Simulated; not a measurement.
# Polarisability and absorbance of two-dimensional SiS2 (model structure), part 2 of 2

A sheet has no bulk dielectric constant, so the results for SiS2 (model structure) are given per area. The structure is a model built here, which may or may not match a known phase.

DFT, PBE, plane-wave PAW, default files, scalar-relativistic, independent-particle optical response without local fields.

So far. Step 3 (Ground state and bands): There is a gap, 1.40 eV on the path, so no carriers' term is needed.

**4. Spectrum**

With the density converged, the vertical transitions are summed over the zone.

This step: DFT, PBE, plane-wave PAW, default files, scalar-relativistic, independent-particle optical response without local fields.

The input, input.yaml:

```yaml
crystal:
  lattice:
    - [3.3008255035, 0.0, 0.0]
    - [-1.6504127518, 2.8585987395, 0.0]
    - [0.0, 0.0, 17.65]
  atoms:
    - { symbol: S, position: [0.6666666667, 0.3333333333, 0.574982084] }
    - { symbol: S, position: [0.3333333333, 0.6666666667, 0.425017916] }
    - { symbol: Si, position: [0.0, 0.0, 0.5] }
kpoints:
  mp_grid: { grid: [9, 9, 1] }
scf:
  occupations: { method: fixed }
hamiltonian:
  xc: pbe
  pseudopotentials: { kind: paw }
output:
  optics:
    e_range: [0, 12]
    de: 0.05
    sigma: 0.05
    nscf_kmesh: { grid: [18, 18, 1] }
    bands: { spectra_wanted_up_to: 12 }
```

The run is started by

```
dft run input.yaml --threads 4 --pin off --max-ram 8192MiB --backend cpu --events-out ev --progress --plain --runs-dir out
```

Numbers of over 12 decimals in the logs are rounded to 6 here.

Output:

```text
[...]
Crystal: 3 atoms, lattice volume = 166.541 Å³
Basis set: ecut = 420 eV, 3323 PW (Γ)
Bands: 12, of which v1, the nominal top of the filled ones, is band 8 counted from 1 (7 counted from 0)
Symmetry: 12 space group operations
[...]
k-points: 12 of 81
[...]
SCF iter   1: F=—  HF=-2441.597310 eV  |F-HF|=—  |Δ(HF+E_count)|=         —  Δρ=1.34e-3  dr2=3.04e-3  ethr=1.77e-3  ⟨swp⟩=5.9  Hψ=986  notcnv=0  defer=22
[...]
SCF iter   8: F=-2441.597129 eV  HF=-2441.597129 eV  |F-HF|=1.00e-11  |Δ(HF+E_count)|=  1.76e-10  Δρ=5.79e-8  dr2=3.16e-12  ethr=1.00e-12  ⟨swp⟩=9.4  Hψ=945  notcnv=0
SCF 1 converged in 8 iterations: F = -2441.597129 eV  dr2 = 3.16e-12
[...]
output.optics: what the bands over the 31 summed would add to eps1, eps2 and the energy-loss function is held between a lower and an upper bound (9 Lanczos steps). eps1, eps2 and their loss function (loss_summed_bands) are given on every row as the summed bands alone make them. Along an axis, on a row where the two bounds hold the loss function to about 1 % of the greater of itself and 0.5 % of |1/eps|, its cell (loss_completed) is given, with the completed eps1 and eps2 that it is formed of (a cell that is left empty reads nan in the table and null in the record). The two bounds hold it so along every axis on all 241 rows up to 12.000 eV. [rest of the remark cut]
SCF converged after 8 iterations
Free energy (F): -2441.597129 eV
[...]
Internal energy: -2441.597129 eV  (E = F + TS)
E sigma→0 (E₀):  -2441.597129 eV
Fermi energy:    -2.376177 eV
[...]
--- Band table (eV; the first three rows and the last of 12) ---
  k-point 0: bands = [... 4 lower, -2.8015, -2.8015, -2.7427, -2.7427, 1.4687, 2.1716, 2.8349, 2.8349]
  k-point 1: bands = [... 4 lower, -3.5467, -3.3916, -3.2062, -2.3762, 1.7128, 2.6927, 3.1880, 3.2807]
  k-point 2: bands = [... 4 lower, -4.5398, -4.3463, -3.2401, -2.4645, 0.7541, 3.2372, 3.8734, 3.9956]
  k-point 11: bands = [... 4 lower, -7.1407, -6.6610, -3.3846, -3.3846, 0.7986, 4.1912, 4.1912, 5.4865]
```

It took 5.8 s on 4 threads of Intel Xeon Platinum 8559C (Emerald Rapids), shared host; peak memory 0.87 GiB; 21 s of CPU time.

Numbers from this step:

```
static polarisability along x                         : 3.505 Å
onset (0.5 % absorbance, or the direct gap if higher) : 2.412 eV
strongest absorbance peak                             : 5.760 eV
peak absorbance                                       : 33.75 %
least direct gap on the mesh                          : 1.986 eV
bands summed                                          : 31
spectra valid up to                                   : 15.86 eV
program's estimate of the k-sum error in Im epsilon   : 0.07 %
electrons in the f-sum                                : 13.13
```

The absorbance of the free sheet, E ∥ x or y has structure finer than the step of the table below, so its rows give means over 0.25 eV, whole bins alone (the curve runs from 0 to 12 eV). Peaks (eV: height): 4.950: 26.9, 5.750: 33.5, 7.950: 19.1.

Absorbance of the free sheet, E ∥ x or y against photon energy; means over each step:

```tsv
photon energy (eV)	absorbance of the free sheet, E ∥ x or y (%)
1.75	0
2.00	0.0545
2.25	0.273
2.50	0.869
2.75	1.34
3.00	1.39
3.25	1.37
3.50	1.40
3.75	2.01
4.00	4.21
4.25	7.70
4.50	14.8
4.75	16.4
5.00	22.4
5.25	15.3
5.50	16.3
5.75	26.3
6.00	23.5
6.25	25.0
6.50	22.0
6.75	20.2
7.00	18.2
7.25	16.6
7.50	17.9
7.75	16.1
8.00	17.2
8.25	15.7
8.50	12.9
8.75	12.0
9.00	11.7
9.25	10.4
9.50	8.50
9.75	8.19
10.00	6.55
10.25	5.44
10.50	4.83
10.75	4.32
11.00	3.91
11.25	4.82
11.50	5.28
11.75	4.48
```

The Im polarisability per area, E ∥ x or y has structure finer than the step of the table below, so its rows give means over 0.5 eV, whole bins alone (the curve runs from 0 to 12 eV). Peaks (eV: height): 4.95: 12.2, 5.75: 14.9.

The Im polarisability per area, E ∥ x or y by photon energy; means over each step:

```tsv
photon energy (eV)	Im polarisability per area, E ∥ x or y (Å)
1.5	0
2.0	0.0603
2.5	0.521
3.0	0.737
3.5	0.658
4.0	1.78
4.5	5.61
5.0	7.82
5.5	6.55
6.0	9.15
6.5	7.39
7.0	4.98
7.5	4.44
8.0	3.91
8.5	2.92
9.0	2.31
9.5	1.60
10.0	1.13
10.5	0.763
11.0	0.619
11.5	0.730
```

The Re polarisability per area, E ∥ x or y by photon energy:

photon energy (eV), Re polarisability per area, E ∥ x or y (Å) and a bar from the least value:
```
     0.00        3.5 ##################
     0.25        3.5 ##################
     0.50        3.5 ##################
     0.75        3.6 ##################
     1.00        3.6 ##################
     1.25        3.7 ##################
     1.50        3.8 ###################
     1.75        4.0 ###################
     2.00        4.2 ####################
     2.25        4.5 ####################
     2.50        4.8 #####################
     2.75        4.6 #####################
     3.00        4.7 #####################
     3.25        4.9 ######################
     3.50        5.4 #######################
     3.75        6.4 ##########################
     4.00        6.7 ##########################
     4.25        8.0 ##############################
     4.50        7.1 ###########################
     4.75        6.4 ##########################
     5.00        1.3 ############
     5.25        3.1 #################
     5.50        3.9 ###################
     5.75        4.3 ####################
     6.00        0.9 ###########
     6.25       -0.3 ########
     6.50       -2.2 ###
     6.75       -3.1 
     7.00       -2.2 ##
     7.25       -2.1 ###
     7.50       -1.5 ####
     7.75       -2.6 #
     8.00       -2.9 #
     8.25       -2.8 #
     8.50       -3.0 
     8.75       -2.8 #
     9.00       -2.5 ##
     9.25       -3.0 
     9.50       -2.6 ##
     9.75       -2.5 ##
    10.00       -2.4 ##
    10.25       -2.2 ###
    10.50       -1.9 ###
    10.75       -1.8 ####
    11.00       -1.6 ####
    11.25       -1.4 #####
    11.50       -1.5 ####
    11.75       -1.4 #####
    12.00       -1.3 #####
```

**5. Static response with local fields**

A static field by perturbation theory: the induced potential is included, and the Born charges come with it.

This step: DFT, PBE, plane-wave PAW, default files, scalar-relativistic, static field response by perturbation theory with local fields.

input.yaml, the sections that differ from step 4:

```yaml
crystal:
  lattice:
    - [3.3008255035, 0.0, 0.0]
    - [-1.6504127518, 2.8585987395, 0.0]
    - [0.0, 0.0, 17.65]
  atoms:
    - { symbol: S, position: [0.6666666667, 0.3333333333, 0.574982084] }
    - { symbol: S, position: [0.3333333333, 0.6666666667, 0.425017916] }
    - { symbol: Si, position: [0.0, 0.0, 0.5] }
  periodic: [true, true, false]
dielectric: {}
# kpoints, scf, hamiltonian: as in step 4
# output: removed
```

Output:

```text
[...]
Warning: crystal.symmetry: narrowed to the stabiliser of the run's FFT grids — unitary ops 12 → 6. A dielectric: run reduces its k-points by its symmetry operations and, unless it solves one direction alone, fills in the field directions that it does not solve by them, which is exact only for operations that map its FFT grids onto themselves: under any other, a row that it fills in would bear another direction's share of the grids' error, or an atom's Born charges a like atom's. Excluded: 6 operations. The run can therefore solve more perturbations, solve them on more k-points, or both, and cost more. [rest of the remark cut]
[...]
Crystal: 3 atoms, lattice volume = 274.521 Å³
Basis set: ecut = 420 eV, 5437 PW (Γ), exchange–correlation on 48×48×400 points (8 copies of the dense FFT grid, shifted against one another)
Bands: 12, of which v1, the nominal top of the filled ones, is band 8 counted from 1 (7 counted from 0)
Symmetry: 12 space group operations
k-points: 25 of 81 (irreducible under 2 space group operations, time reversal used)
[...]
SCF iter   1: F=—  HF=-2441.596611 eV  |F-HF|=—  |Δ(HF+E_count)|=         —  Δρ=1.03e-3  dr2=2.96e-3  ethr=1.77e-3  ⟨swp⟩=9.3  Hψ=2696  notcnv=0  defer=46
[...]
SCF iter   8: F=-2441.597080 eV  HF=-2441.597080 eV  |F-HF|=5.87e-11  |Δ(HF+E_count)|=   1.96e-9  Δρ=3.73e-8  dr2=2.94e-12  ethr=1.00e-12  ⟨swp⟩=14.7  Hψ=2666  notcnv=0
SCF 1 converged in 8 iterations: F = -2441.597080 eV  dr2 = 2.94e-12
[...]
DFPT response loops at Γ: preconditioner auto → none (the input reference at scf.mixing.eps_inf says where Resta's filter doesn't serve); β = 0.50; Broyden in place of MSR1
── the response to a field inside a basis, on 10×10×1 k-points: an SCF that follows is theirs, and a resumed run solves both again ──
Bands: 9, of which v1, the nominal top of the filled ones, is band 8 counted from 1 (7 counted from 0)
k-points: 30 of 100 (irreducible under 2 space group operations, time reversal used)
[...]
Eigensolver: Dense (30 Hₖ)
SCF iter   1: F=—  HF=-2441.595933 eV  |F-HF|=—  |Δ(HF+E_count)|=         —  Δρ=3.19e-5  dr2=7.50e-7  ethr=1.00e-1
[...]
SCF iter   3: F=-2441.595934 eV  HF=-2441.595934 eV  |F-HF|=2.64e-9  |Δ(HF+E_count)|=   3.19e-7  Δρ=2.78e-6  dr2=1.63e-8  ethr=9.86e-10
SCF 1 converged in 3 iterations: F = -2441.595934 eV  dr2 = 1.63e-8
[...]
SCF converged after 8 iterations
Free energy (F): -2441.597080 eV
[...]
Internal energy: -2441.597080 eV  (E = F + TS)
E sigma→0 (E₀):  -2441.597080 eV
Fermi energy:    -6.489660 eV
[...]
--- Band table (eV; the first three rows and the last of 25) ---
  k-point 0: bands = [... 4 lower, -6.9149, -6.9149, -6.8562, -6.8562, -2.6448, -1.9419, -1.2786, -1.2786]
  k-point 1: bands = [... 4 lower, -7.6602, -7.5051, -7.3197, -6.4897, -2.4007, -1.4202 (-1.4202°), -0.9254, -0.8301]
  k-point 2: bands = [... 4 lower, -8.6533, -8.4597, -7.3536, -6.5780, -3.3594, -0.8762 (-0.8762°), -0.2437, -0.1178]
  k-point 24: bands = [... 4 lower, -10.4015, -9.1504, -8.2046, -6.9476, -2.9765, -0.9333, 0.5672, 0.9935]
  ° read free of the cell's end (the report's vacuum.weakly_bound_levels)
--- Dielectric response (ions clamped): 3 representative field directions + reference, inside a basis on a mesh of 100 k-points (Σ response iterations 15) ---
  ε∞ (high-frequency dielectric tensor):
        2.383636     0.000000     0.000000
        0.000000     2.383636     0.000000
        0.000000     0.000000     1.157316
  α∞ (the layer's polarisability for a field applied outside it; Å, Gaussian; ε∞ is over the cell's 29.094 Å):
        3.203402     0.000000     0.000000
        0.000000     3.203402     0.000000
        0.000000     0.000000     0.364220
  Born effective charges Z* (e; rows j = field, columns β = displacement):
    site 0:
        -2.12423   -0.00000   -0.00000
        -0.00000   -2.12423   -0.00000
        -0.00000   -0.00000   -0.15000
    site 1:
        -2.12423   -0.00000   -0.00000
        -0.00000   -2.12423   -0.00000
        -0.00000   -0.00000   -0.15000
    site 2:
         4.24846    0.00000    0.00000
         0.00000    4.24846    0.00000
         0.00000    0.00000    0.30000
  Z* charge neutrality: 4.981e-3 e pre-enforcement
  solved inside a basis spanned on kpoints, on 10×10×1 k-points, its susceptibility summed on 14×14×1: ε∞ is read to err by 6.0e-3, Z* by 2.5e-2 e (field_mesh: kpoints solves on kpoints); Z* is corrected for what the basis lacks
```

The job ended after 12 s (4 threads; peak memory 0.87 GiB).

This step gave:

| Item | Value |
| --- | --- |
| static polarisability along x | 3.203 Å |

Polarisability per area with local fields (Å):

```
3.20 0.00 0.00
0.00 3.20 0.00
0.00 0.00 0.36
```

Diagonal elements. Born, by row:

```tsv
atom	Z*xx (e)	Z*yy (e)	Z*zz (e)
S1	-2.124	-2.124	-0.15
S2	-2.124	-2.124	-0.15
Si3	4.248	4.248	0.3
```

The principal values of the polarisability per area with local fields are 0.36, 3.20 and 3.20 Å.

**6. What came out**

* gap on the path: 1.40 eV
* least direct gap on the path: 1.99 eV
* static polarisability along x: 3.50 Å
* onset (0.5 % absorbance, or the direct gap if higher): 2.41 eV
* strongest absorbance peak: 5.76 eV
* peak absorbance: 33.8 %
* static polarisability along x (static response with local fields): 3.20 Å

In words: At this level (PBE, independent particles) the SiS2 sheet has a static in-plane polarisability of 3.50 Å (3.20 Å with local fields) and absorbs 0.3 % of green light at normal incidence. The gap is indirect (1.40 eV), so absorption without phonons can begin only at the direct gap of 1.99 eV. The absorbance passes 0.5 % only at 2.41 eV, 0.43 eV above the least direct gap: the lowest transitions are weak or forbidden for this polarisation, or few states take part. In the base run the highest peak of the absorbance is 33.8 % of normally incident light, at 5.76 eV (E ∥ x, up to 12 eV). With local fields and the functional's kernel the static response is 3.20 against 3.50 for independent particles (-9 %). In the base spectrum excitons and phonon-assisted transitions are missing, and so are local fields; PBE gaps are as a rule too small, which pulls the onset down and the polarisability up. In the base run ε includes the program's bounded estimate of what the bands above those summed add. In the base run the cell is 17.6 Å high, and the in-plane polarisability is (ε − 1) times that height over 4π; a run in another cell uses its own height.

[Logs are printed without paths, hosts, clocks, repeated set-up lines and the standing remarks that a program may print on its own settings, such as how far it seeks lower states.]

[Hosts, paths, dates, database ids (printed as entryN), source tags and the programs' standing remarks are cut or masked in the printed files.]
